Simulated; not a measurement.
# Phonon-limited resistivity of ThPb3 (Pm-3m), part 2 of 3

Wanted: the electron–phonon coupling λ, α²F(ω) and the phonon-limited resistivity of ThPb3 (Pm-3m), on meshes from cheap to dear.

DFT PBEsol, scalar-relativistic, plane waves, PAW.

So far, highest frequency, solved or plainly interpolated (cm⁻¹): step 4 (phonons by linear response: q 2×2×2, k 4×4×4) 98.3.

**5. Lattice stability: q 2×2×2, k 4×4×4**

The next rung's rule gives the same meshes for this cell, so the phonon run is repeated as it was and tests nothing new.

File input.yaml:

```yaml
crystal:
  lattice:
    - [4.855, 0.0, 0.0]
    - [0.0, 4.855, 0.0]
    - [0.0, 0.0, 4.855]
  atoms:
    - { symbol: Th, position: [0.0, 0.0, 0.0] }
    - { symbol: Pb, position: [0.0, 0.5, 0.5] }
    - { symbol: Pb, position: [0.5, 0.0, 0.5] }
    - { symbol: Pb, position: [0.5, 0.5, 0.0] }
kpoints:
  mp_grid: { grid: [4, 4, 4] }
hamiltonian:
  xc: pbesol
scf:
  occupations: { method: methfessel_paxton, width: 0.2 }
output:
  eigenvalues: true
phonons:
  method: dfpt
  qmesh: [2, 2, 2]
  temperatures: { t_max: 400, t_step: 50 }
  qpath:
    path:
      - [[0.0, 0.0, 0.0], [0.0, 0.5, 0.0], [0.5, 0.5, 0.0], [0.0, 0.0, 0.0], [0.5, 0.5, 0.5], [0.0, 0.5, 0.0]]
      - [[0.5, 0.5, 0.5], [0.5, 0.5, 0.0]]
    npoints: 10
```

The run is started by

```bash
$ dft run input.yaml --threads 4 --pin off --max-ram 20480MiB --backend cpu --events-out ev --progress --plain --runs-dir out
```

Numbers of over 12 decimals in the logs are rounded to 6 here.

Output:

```text
[...]
Crystal: 4 atoms, lattice volume = 114.437 Å³
Basis set: ecut = 420 eV, 2205 PW (Γ), exchange–correlation on 72×72×72 points (8 copies of the dense FFT grid, shifted against one another)
Bands: 33, of which v1, the nominal top of the filled ones, is band 27 counted from 1 (26 counted from 0)
Symmetry: 48 space group operations
k-points: 10 of 64
[...]
SCF iter   1: F=—  HF=-48321.969193 eV  |F-HF|=—  |Δ(HF+E_count)|=         —  Δρ=4.73e-3  dr2=6.38e-2  ethr=1.77e-3  ⟨swp⟩=5.4  Hψ=1259  notcnv=0
[...]
SCF iter  10: F=-48321.960930 eV  HF=-48321.960930 eV  |F-HF|=2.91e-11  |Δ(HF+E_count)|=  1.46e-11  S|Δr|=    0.00e0  Δρ=4.60e-8  dr2=2.30e-12  ethr=1.00e-12  ⟨swp⟩=9.5  Hψ=1808  notcnv=0
SCF 1 converged in 10 iterations: F = -48321.960930 eV  dr2 = 2.30e-12
[...]
SCF iter   7: F=-48321.960930 eV  HF=-48321.960930 eV  |F-HF|=1.46e-11  |Δ(HF+E_count)|=  7.28e-12  S|Δr|=    0.00e0  Δρ=4.99e-8  dr2=8.10e-12  ethr=1.00e-12  ⟨swp⟩=3.2  Hψ=580  notcnv=0
SCF 2 converged in 7 iterations: F = -48321.960930 eV  dr2 = 8.10e-12
[...]
SCF converged after 10 iterations
[...]
Free energy (F): -48321.960930 eV
[...]
Internal energy: -48321.928195 eV  (E = F + TS)
E sigma→0 (E₀):  -48321.952746 eV
Entropy (-TS):   -0.032734 eV (-8.184 meV/atom)
Fermi energy:    13.220486 eV
[...]
--- Band table (eV; the first three rows and the last of 10) ---
  k-point 0: bands = [... 23 lower, 10.7571, 10.7571, 13.5689, 13.5689, 13.5689, 14.6116, 14.6116, 14.7166, ... 2 higher]
  k-point 1: bands = [... 23 lower, 10.7056, 11.3802, 12.0146, 13.0764, 13.0764, 14.7131, 14.7367, 14.9343, ... 2 higher]
  k-point 2: bands = [... 23 lower, 10.5731, 11.1181, 12.5902, 13.0821, 13.0821, 13.9011, 14.7615, 14.9129, ... 2 higher]
  k-point 9: bands = [... 23 lower, 10.6366, 10.6366, 10.6366, 14.7025, 14.7025, 14.7025, 14.7715, 14.9305, ... 2 higher]
[...]
ASR residual: 1.067e-4 → 0.000e0 eV/Å²; symmetrization residual: 3.776e-5 eV/Å²
  ASR residual per site (eV/Å²): 1.03e-4 1.07e-4 1.07e-4 1.07e-4
[...]
--- Phonons (arbitrary-q DFPT): 4 irreducible q on the 2×2×2 mesh ---
[...]
interpolated dispersion: 62 rows × 12 modes
[...]
```

It took 78 s on 4 threads of Arm Neoverse V1, shared host; peak memory 0.79 GiB; 4.9 min of CPU time.

Solved on the 2×2×2 mesh alone; all other wavevectors are interpolated. Phonon branches along the path, in cm⁻¹:

```
    point  branch 1  branch 2  branch 3  branch 4  branch 9  branch 10  branch 11  branch 12
        Γ         0         0         0        67        71         97         97         97
  halfway        10        20        20        54        72         90         93         93
        X       -42        40        40        42        72         86         89         89
  halfway       -24        29        39        45        75         79         83         86
        M        20        20        32        52        76         76         82         82
  halfway       -14        32        35        49        72         85         89         89
        Γ         0         0         0        67        71         97         97         97
  halfway         8         8        49        49        68         82         90         90
        R         9         9         9        39        67         98         98         98
  halfway        -8        15        43        44        70         85         86         91
        X       -42        40        40        42        72         86         89         89
jump to R         9         9         9        39        67         98         98         98
  halfway        17        17        30        36        69         89         92         92
        M        20        20        32        52        76         76         82         82
```

Lowest modes at the softest wavevector of the mesh. Modes at q = (0.500, 0.000, 0.000), with each element's share of the kinetic energy (negative means imaginary):

```
mode  frequency (cm⁻¹)  Th %  Pb %
   1             -41.9   100     0
   2              40.2    65    35
   3              40.2    65    35
   4              41.5     0   100
   5              41.5     0   100
   6              51.5     0   100
```

Among the solved wavevectors the lowest mode, translations apart, is -41.9 cm⁻¹, imaginary.

**6. Resistivity: q 2×2×2, k 6×6×6, scattering 8×8×8**

Phonons, couplings and the Boltzmann equation in one run.

input.yaml, as its differences from that of step 5:

```diff
@@ -11,3 +11,3 @@
 kpoints:
-  mp_grid: { grid: [4, 4, 4] }
+  mp_grid: { grid: [6, 6, 6] }
 hamiltonian:
@@ -27 +27,5 @@
     npoints: 10
+  electrical_resistivity:
+    mesh: [8, 8, 8]
+    temperatures: [20.0, 50.0, 80.0, 100.0, 150.0, 200.0, 273.0, 300.0, 400.0]
+  superconductivity: { mesh: [8, 8, 8] }
```

Output:

```text
[...]
Crystal: 4 atoms, lattice volume = 114.437 Å³
Basis set: ecut = 420 eV, 2205 PW (Γ), exchange–correlation on 72×72×72 points (8 copies of the dense FFT grid, shifted against one another)
Bands: 33, of which v1, the nominal top of the filled ones, is band 27 counted from 1 (26 counted from 0)
Symmetry: 48 space group operations
k-points: 20 of 216
[...]
SCF iter   1: F=—  HF=-48322.069834 eV  |F-HF|=—  |Δ(HF+E_count)|=         —  Δρ=4.77e-3  dr2=6.13e-2  ethr=1.77e-3  ⟨swp⟩=5.2  Hψ=2511  notcnv=0
[...]
SCF iter  10: F=-48322.061260 eV  HF=-48322.061260 eV  |F-HF|=7.28e-12  |Δ(HF+E_count)|=  2.18e-11  S|Δr|=    0.00e0  Δρ=4.06e-8  dr2=2.02e-12  ethr=1.00e-12  ⟨swp⟩=10.2  Hψ=3630  notcnv=0
SCF 1 converged in 10 iterations: F = -48322.061260 eV  dr2 = 2.02e-12
[...]
SCF iter   6: F=-48322.061260 eV  HF=-48322.061260 eV  |F-HF|=0.00e0  |Δ(HF+E_count)|=  7.28e-12  S|Δr|=    0.00e0  Δρ=6.53e-8  dr2=7.04e-12  ethr=1.00e-12  ⟨swp⟩=3.4  Hψ=1315  notcnv=0
SCF 2 converged in 6 iterations: F = -48322.061260 eV  dr2 = 7.04e-12
[...]
SCF iter   1: F=—  HF=-48322.069834 eV  |F-HF|=—  |Δ(HF+E_count)|=         —  Δρ=4.77e-3  dr2=6.13e-2  ethr=1.77e-3  ⟨swp⟩=5.2  Hψ=2511  notcnv=0
[...]
SCF iter  10: F=-48322.061260 eV  HF=-48322.061260 eV  |F-HF|=0.00e0  |Δ(HF+E_count)|=  2.18e-11  S|Δr|=    0.00e0  Δρ=4.06e-8  dr2=2.01e-12  ethr=1.00e-12  ⟨swp⟩=2.6  Hψ=1317  notcnv=0
SCF 3 converged in 10 iterations: F = -48322.061260 eV  dr2 = 2.01e-12
[...]
SCF converged after 10 iterations
[...]
Free energy (F): -48322.061260 eV
[...]
Internal energy: -48322.055638 eV  (E = F + TS)
E sigma→0 (E₀):  -48322.059854 eV
Entropy (-TS):   -0.005622 eV (-1.406 meV/atom)
Fermi energy:    13.306662 eV
[...]
--- Band table (eV; the first three rows and the last of 20) ---
  k-point 0: bands = [... 23 lower, 10.7519, 10.7519, 13.5593, 13.5593, 13.5593, 14.6132, 14.6132, 14.7176, ... 2 higher]
  k-point 1: bands = [... 23 lower, 10.7376, 11.0365, 12.6042, 13.2202, 13.2202, 14.7080, 14.7270, 14.9213, ... 2 higher]
  k-point 2: bands = [... 23 lower, 10.6452, 11.5389, 11.8205, 13.0301, 13.0301, 14.5640, 14.7491, 14.9031, ... 2 higher]
  k-point 19: bands = [... 23 lower, 10.6344, 10.6344, 10.6344, 14.6838, 14.6838, 14.6838, 14.7720, 14.9095, ... 2 higher]
[...]
ASR residual: 1.738e-5 → 0.000e0 eV/Å²; symmetrization residual: 2.855e-7 eV/Å²
  ASR residual per site (eV/Å²): 6.95e-6 1.74e-5 1.74e-5 1.74e-5
[...]
--- Phonons (arbitrary-q DFPT): 4 irreducible q on the 2×2×2 mesh ---
[...]
interpolated dispersion: 62 rows × 12 modes
[...]
zero-point energy: 0.050482 eV/cell   skipped modes (ω ≤ 0): 3   left out of the sums: 9.11e-5 of the cell's modes: C_V's classical limit lies that fraction below 3 k_B per atom; for a crystal, a wire or a layer, F and S can be off by more, and a phonons.interpolated_qmesh denser along its periods is the remedy for the sampling
--- Electrical resistivity: potentials and phonons of a 2×2×2 supercell ---
  scattering by harmonic phonons alone, with no dipole-dipole term; scattering by other electrons, impurities, surfaces and spin disorder is left out, and so is spin–orbit coupling
  the resistivity is that of a variational response, whose dependence on the energy is improved iteratively
  at the Fermi level of each mesh (of a tensor a third of its trace):
           mesh   spin    states/(eV spin)  plasma energy (eV)         λ      λ_tr    ħω_log (meV)
          8×8×8                     1.4873              6.1816    0.6637    0.6716           6.847
          4×4×4                     0.9576              5.3671    0.4325    0.4259           7.041
  resistivity on the deck's mesh, µΩ·cm:
     T (K)       trace/3  mesh converged            xx            yy            zz    lowest order   relaxation time
     20.00     4.2776e-1              no     4.2777e-1     4.2776e-1     4.2776e-1       6.9249e-1         4.3181e-1
     50.00      3.1903e0              no      3.1903e0      3.1903e0      3.1903e0        3.4906e0          3.2064e0
     80.00      5.8694e0              no      5.8694e0      5.8694e0      5.8694e0        6.0663e0          5.9157e0
    100.00      7.4692e0              no      7.4692e0      7.4692e0      7.4692e0        7.6751e0          7.5332e0
    150.00      1.1314e1              no      1.1314e1      1.1314e1      1.1314e1        1.1552e1          1.1419e1
    200.00      1.5086e1              no      1.5086e1      1.5086e1      1.5086e1        1.5358e1          1.5228e1
    273.00      2.0539e1              no      2.0539e1      2.0539e1      2.0539e1        2.0885e1          2.0736e1
    300.00      2.2555e1              no      2.2555e1      2.2555e1      2.2555e1        2.2925e1          2.2772e1
    400.00      2.9945e1              no      2.9945e1      2.9945e1      2.9945e1        3.0453e1          3.0237e1
  mean free path at 20 K (of a tensor a third of its trace): 343 nm by what each carries, 248 by the Fermi surface alone
[...]
the resistivity times a path that all electrons share, by the Fermi surface of the deck's mesh alone (a third of the trace): 1.063e-15 Ω·m²
  not converged in the mesh (λ; λ_tr; the resistivity at 20 K by 27.36 %; the resistivity at 50 K by 29.34 %; the resistivity at 80 K by 27.56 %; the resistivity at 100 K by 25.71 %; the resistivity at 150 K by 21.07 %; the resistivity at 200 K by 16.28 %; the resistivity at 273 K by 11.29 %; the resistivity at 300 K by 9.91 %; the resistivity at 400 K by 5.88 %): between neighbouring meshes, the two finest first, λ  [...]
  vibrations of 8 cells: unjudged by the run; compare a larger repeat
  the changes of the potential over all sites missed a rigid shift's by 0.00 % (the site terms' by 0.09 %)
  at the force constants' own smearing the fine mesh and the k-points of their solves give squared frequencies that differ by 18.3 % of the larger at the most, at (0, -0.5, -0.5)
--- Superconductivity: potentials and phonons of a 2×2×2 supercell ---
           mesh         λ    ħω_log (meV)  μ* declared at (meV)
          8×8×8    0.6637           6.847                7.878
          4×4×4    0.4325           7.041                7.958
  λ by the species' shares of the modes' patterns: Th 0.2166, Pb 0.4471
  with the Fermi level up to 13.4 meV (the hardest mode) off, states and modes as they are: density of states 1.4632 to 10.8399 /eV of one spin and cell, λ 0.6541 to 3.2693
  transition temperature on the deck's mesh (K), isotropic and anisotropic, restricted to the Fermi surface (FSR) and over the full bandwidth (FBW), and the last with the density of states resolved in a narrower window:
        μ*   McMillan   Allen–Dynes      iso. FSR      iso. FBW    aniso. FSR    aniso. FBW  narrow window
      0.08      2.861         2.967         2.807         5.624         2.854         5.289          5.289
      0.10      2.415         2.496         2.311         5.018         2.358         4.644          4.643
      0.12      1.999         2.060         1.865         4.447         1.911         4.031          4.028
      0.13      1.803         1.857         1.662         4.175         1.707         3.736          3.732
      0.14      1.617         1.663         1.471         3.912         1.515         3.449          3.444
      0.16      1.273         1.306         1.129         3.411         1.171         2.897          2.889
      0.20      0.709         0.725         0.602         2.509         0.637         1.871          1.855
  isotope coefficients −∂ln Tc/∂ln M under μ* = 0.13, the force constants as they are, of the isotropic transitions restricted to the Fermi surface and over the full bandwidth: Th 0.198 and 0.154, Pb 0.202 and 0.161
  gaps at the Fermi level over the full bandwidth under μ* = 0.1, 1.161 K: 0.363 to 0.927 meV
[...]
not converged in the mesh (λ, the transition temperature): between neighbouring meshes, the two finest first, λ moves by 34.84 % and the anisotropic transition temperature over the full bandwidth at μ* = 0.13 by 92.79 %; converged means that the two finest part by at most 2.00 % and 5.00 %
  vibrations of 8 cells: unjudged by the run; compare a larger repeat
[...]
```

Wall time 8.7 min (4 threads); peak memory 5.2 GiB; 34 min of CPU time.

This step gave:

- zero point energy: 0.05048 eV/cell
- share of imaginary modes in the plain interpolation between solved wavevectors: 0
- highest frequency, solved or plainly interpolated: 108.5 cm⁻¹
- Debye temperature (second moment): 133 K
- resistivity at 300 K: 22.55 μΩ cm
- coupling constant λ: 0.6637
- density of states at the Fermi level: 1.487 states/eV a spin and cell
- log mean phonon energy ħω_log: 6.847 meV
- transport coupling constant λ_tr: 0.6716, 0.6716, 0.6716 (xx, yy, zz)
- Drude plasma energy: 6.182, 6.182, 6.182 eV (xx, yy, zz)
- resistivity times mean free path: 10.63, 10.63, 10.63 × 10⁻¹⁶ Ω m² (xx, yy, zz)
- second-moment phonon energy ħω₂: 7.878 meV

Solved on the 2×2×2 mesh alone; all other wavevectors are interpolated. Phonon branches along the path, in cm⁻¹:

```
    point  branch 1  branch 2  branch 3  branch 4  branch 9  branch 10  branch 11  branch 12
        Γ         0         0         0        70        76        106        106        106
  halfway        25        25        38        66        78         97        100        100
        X        45        45        52        52        84         84         93         93
  halfway        36        39        47        54        84         86         92         96
        M        35        35        41        54        84         87         99         99
  halfway        15        34        56        59        85         93         94        100
        Γ         0         0         0        70        76        106        106        106
  halfway        27        27        57        57        73         90        101        101
        R        42        42        42        48        84        108        108        108
  halfway        36        39        48        53        83         94         99        101
        X        45        45        52        52        84         84         93         93
jump to R        42        42        42        48        84        108        108        108
  halfway        39        39        45        47        85         99        104        104
        M        35        35        41        54        84         87         99         99
```

The Eliashberg function α²F has structure finer than the step of the table below, so its rows give means over 0.5 meV, whole bins alone (the curve runs from 0.052 to 13.3 meV). Peaks (meV: height): α²F 4.65: 0.294, 6.00: 0.610, 6.84: 0.318, 8.09: 0.331, 8.93: 0.311, 9.97: 0.322, 11.96: 0.527; α²F tr 4.65: 0.332, 6.00: 0.641, 8.09: 0.322, 8.93: 0.273, 9.97: 0.298, 11.23: 0.404, 11.96: 0.490.

Table of Eliashberg function α²F by phonon energy; means over each step:

```
phonon energy (meV)      α²F   α²F tr
                0.5   7.1e-6   7.1e-6
                1.0   2.2e-4   1.9e-4
                1.5  0.00196  0.00173
                2.0  0.00617  0.00555
                2.5   0.0132   0.0122
                3.0   0.0321   0.0313
                3.5   0.0585   0.0614
                4.0    0.127    0.139
                4.5    0.249    0.278
                5.0    0.271    0.308
                5.5    0.159    0.174
                6.0    0.484    0.504
                6.5    0.297    0.294
                7.0    0.274    0.264
                7.5    0.191    0.205
                8.0    0.243    0.245
                8.5    0.179    0.167
                9.0    0.280    0.248
                9.5    0.248    0.216
               10.0    0.270    0.252
               10.5    0.160    0.188
               11.0    0.222    0.220
               11.5    0.351    0.327
               12.0    0.460    0.423
               12.5    0.279    0.252
               13.0   0.0462   0.0427
```

Resistivity, by row:

```
T (K)  ρ_xx (μΩ cm)    ρ_yy    ρ_zz  ρ by Ziman's lowest order, mean  ρ by relaxation times, mean  within 2 % of the coarser mesh
   20        0.4278  0.4278  0.4278                           0.6925                       0.4318                              no
   50          3.19    3.19    3.19                            3.491                        3.206                              no
   80         5.869   5.869   5.869                            6.066                        5.916                              no
  100         7.469   7.469   7.469                            7.675                        7.533                              no
  150         11.31   11.31   11.31                            11.55                        11.42                              no
  200         15.09   15.09   15.09                            15.36                        15.23                              no
  273         20.54   20.54   20.54                            20.88                        20.74                              no
  300         22.55   22.55   22.55                            22.93                        22.77                              no
  400         29.94   29.94   29.94                            30.45                        30.24                              no
```

Some points of the scattering mesh along the symmetry lines, up to three branches each (those of largest λ), at most 39 rows; the frequencies are those of the scattering step, which can differ from the solved and plainly interpolated ones; single rows converge slowly. Mode couplings:

```
   q1     q2     q3  branch  ħω (meV)     λ_q  half width (meV)
0.125    0.5      0       1      5.07   0.066           0.00793
0.125    0.5      0       2       5.4  0.0626           0.00853
0.125    0.5      0       5      6.73   0.148            0.0313
 0.25   0.25      0       1      2.96   0.132            0.0054
 0.25   0.25      0       3      6.17   0.115            0.0205
 0.25   0.25      0       4       6.9   0.061            0.0136
0.375  0.375  0.375       1      4.88   0.067           0.00745
0.375  0.375  0.375       2      4.88   0.067           0.00745
0.375  0.375  0.375       5      6.34  0.0689            0.0129
    0    0.5      0       3      6.16  0.0588            0.0104
    0    0.5      0       5      7.22   0.215            0.0524
    0    0.5      0       6      8.83  0.0741             0.027
  0.5    0.5      0       1      4.34   0.151            0.0133
  0.5    0.5      0       2      4.34   0.151            0.0133
  0.5    0.5      0       3      5.01   0.108            0.0127
```

The Eliashberg function α²F has structure finer than the step of the table below, so its rows give means over 0.5 meV, whole bins alone (the curve runs from 0.052 to 13.3 meV). Peaks (meV: height): α²F 4.65: 0.294, 6.00: 0.610, 6.84: 0.318, 8.09: 0.331, 8.93: 0.311, 9.97: 0.322, 11.96: 0.527; Th 4.96: 0.156, 6.00: 0.363, 6.84: 0.121, 11.96: 0.181; Pb 6.00: 0.246, 8.09: 0.296, 8.93: 0.293, 9.45: 0.282, 9.97: 0.293, 11.23: 0.352, 11.96: 0.346.

The Eliashberg function α²F by phonon energy; means over each step:

```
phonon energy (meV)      α²F       Th       Pb
                0.5   7.1e-6        0        0
                1.0   2.2e-4   4.1e-5   1.5e-4
                1.5  0.00196   5.7e-4  0.00141
                2.0  0.00617  0.00177  0.00438
                2.5   0.0132  0.00398  0.00919
                3.0   0.0321   0.0104   0.0216
                3.5   0.0585   0.0212   0.0373
                4.0    0.127   0.0525   0.0741
                4.5    0.249    0.124    0.125
                5.0    0.271    0.149    0.122
                5.5    0.159   0.0767   0.0826
                6.0    0.484    0.267    0.217
                6.5    0.297    0.116    0.181
                7.0    0.274   0.0786    0.196
                7.5    0.191   0.0300    0.161
                8.0    0.243   0.0263    0.217
                8.5    0.179   0.0111    0.168
                9.0    0.280   0.0169    0.263
                9.5    0.248   0.0178    0.230
               10.0    0.270   0.0222    0.248
               10.5    0.160  0.00620    0.153
               11.0    0.222   0.0224    0.199
               11.5    0.351   0.0738    0.277
               12.0    0.460    0.157    0.304
               12.5    0.279    0.105    0.174
               13.0   0.0462   0.0180   0.0282
```

λ by element:

```
share in the modes' patterns       λ
                          Th  0.2166
                          Pb  0.4471
```

(Part 2 of 3 ends here.)

[Logs are printed without paths, hosts, clocks, repeated set-up lines and the standing remarks that a program may print on its own settings, such as how far it seeks lower states.]

[Hosts, paths, dates, database ids (printed as entryN), source tags and the programs' standing remarks are cut or masked in the printed files.]
